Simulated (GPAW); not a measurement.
Two runs on RbCl (Fm-3m).

```xyz
2
Lattice="0.0000 3.2895 3.2895 3.2895 0.0000 3.2895 3.2895 3.2895 0.0000" Properties=species:S:1:pos:R:3 pbc="T T T"
Rb    0.0000    0.0000    0.0000
Cl    3.2895    3.2895    3.2895
```

The cell and positions come from the Crystallography Open Database and are kept as given unless a step says otherwise.

The first (GPAW, G0W0 on PBE, PAW, 4×4×4 mesh, 374 bands, screening to 175 eV, Godby-Needs plasmon pole) moved the gap on the mesh from 5.01 eV to 7.70 eV.

Question: What gap does the second give (GPAW, G0W0 on PBE, PAW, 4×4×4 mesh, 374 bands, screening to 175 eV, full frequency, Hilbert transform)?

7.90 eV, that is +0.19 eV from the first. The treatment of frequency matters here.

These stock PAW sets were not made for GW.

In the G0W0 run levels were corrected at 1 k point alone, so a gap called «on the mesh» is the least over those, and an edge elsewhere would be missed.

Wall times in the study that this comes from, which may hold more runs than are used here (GPAW, PBE, RbCl, 2 atoms, k-mesh 4×4×4, cutoff 450 eV), all on 4 MPI ranks of Arm Neoverse V2, shared host:

| run | bands | screening cutoff | frequencies | wall time |
| --- | --- | --- | --- | --- |
| states at fixed density | 384 | – | – | 11 s |
| G0W0 | 374 | 175 eV | plasmon pole | 2.2 min |
| G0W0 | 374 | 175 eV | full frequency | 6.1 min |

Each time is that of one step. Some steps read the files of earlier runs, which need not all be listed here.

[Paths, hosts, dates, memory and timing lines, banners, echoed tables and standing remarks are left out of the program output.]

[Logs are printed without paths, hosts, clocks, repeated set-up lines and the standing remarks that a program may print on its own settings, such as how far it seeks lower states.]

[Runs of the session that timed out or met a known fault of the program may be left out.]

[Hosts, paths, dates, database ids (printed as entryN), source tags and the programs' standing remarks are cut or masked in the printed files.]
